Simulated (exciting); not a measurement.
Consider BN, space group P6_3mc.

```xyz
4
Lattice="2.5360 0.0000 0.0000 -1.2680 2.1962 0.0000 0.0000 0.0000 4.1990" Properties=species:S:1:pos:R:3 pbc="T T T"
N     0.0000    1.4642    3.6741
N     1.2680    0.7321    1.5746
B     0.0000    1.4642    2.0995
B     1.2680    0.7321    0.0000
```

Absorber: atom 3, with 4 N at 1.56 Å (tetrahedral, site symmetry 3m). Method: exciting, all-electron LAPW+lo, PBE, exchange and screened direct term (singlet BSE), 6×6×3 shifted k points, 12 conduction bands, |G+q| up to 3 bohr⁻¹, full RPA screening with nempty = 30, Lorentzian half width 0.45 eV.

The database entry behind the starting cell has ideal inner coordinates that were not refined, so it need not match the best structure at ambient conditions.

Q: Predict the B K near-edge structure at this level.

Bound core exciton? Yes on this mesh: the first bright state (over 5 % of the brightest) lies at -0.80 eV from the Kohn–Sham onset and at -1.28 eV from the lowest bare transition of its own mesh; weaker or dark states reach down to -1.02 eV. Maxima (height): -0.7 eV (1.00) and 3.6 eV (0.20).

Energy from the Kohn–Sham onset, core level to the lowest empty state found on the meshes used; Im ε in relative units:

| E (eV) | Im ε |
| --- | --- |
| -4.5 | 0.02 |
| -4.0 | 0.02 |
| -3.5 | 0.03 |
| -3.0 | 0.05 |
| -2.5 | 0.07 |
| -2.0 | 0.12 |
| -1.5 | 0.27 |
| -1.0 | 0.74 |
| -0.5 | 0.89 |
| 0.0 | 0.46 |
| 0.5 | 0.30 |
| 1.0 | 0.27 |
| 1.5 | 0.24 |
| 2.0 | 0.22 |
| 2.5 | 0.20 |
| 3.0 | 0.18 |
| 3.5 | 0.19 |
| 4.0 | 0.16 |
| 4.5 | 0.13 |
| 5.0 | 0.11 |
| 5.5 | 0.11 |
| 6.0 | 0.12 |
| 6.5 | 0.13 |
| 7.0 | 0.10 |
| 7.5 | 0.08 |
| 8.0 | 0.07 |
| 8.5 | 0.07 |
| 9.0 | 0.07 |
| 9.5 | 0.07 |
| 10.0 | 0.06 |
| 10.5 | 0.05 |
| 11.0 | 0.04 |
| 11.5 | 0.05 |
| 12.0 | 0.05 |
| 12.5 | 0.06 |
| 13.0 | 0.08 |
| 13.5 | 0.09 |

With 108 k points the binding energies are rough. The kernel cutoff is low for a compact core orbital, so the effect of exchange is a lower bound. The zero comes from the unshifted 7×7×4 ground-state mesh; it is exact only where the band minimum lies on that mesh. The structure is a published determination, not relaxed.

Wall times in the study that this comes from, which may hold more runs than are used here (exciting, PBE, LAPW, BN, 4 atoms), all on 2 MPI ranks of Arm Neoverse V1, shared host:

| run | k-mesh | empty bands | runs | wall time |
| --- | --- | --- | --- | --- |
| SCF | 7×7×4 | – | 2 | 34 to 38 s each |
| core-level BSE | 6×6×3 | 12 | 1 | 9.5 min |

Each time is that of one step. Some steps read the files of earlier runs, which need not all be listed here.

[Banner, clock and machine lines of the logs are left out without a mark of their own.]

[Logs are printed without paths, hosts, clocks, repeated set-up lines and the standing remarks that a program may print on its own settings, such as how far it seeks lower states.]

[Hosts, paths, dates, database ids (printed as entryN), source tags and the programs' standing remarks are cut or masked in the printed files.]
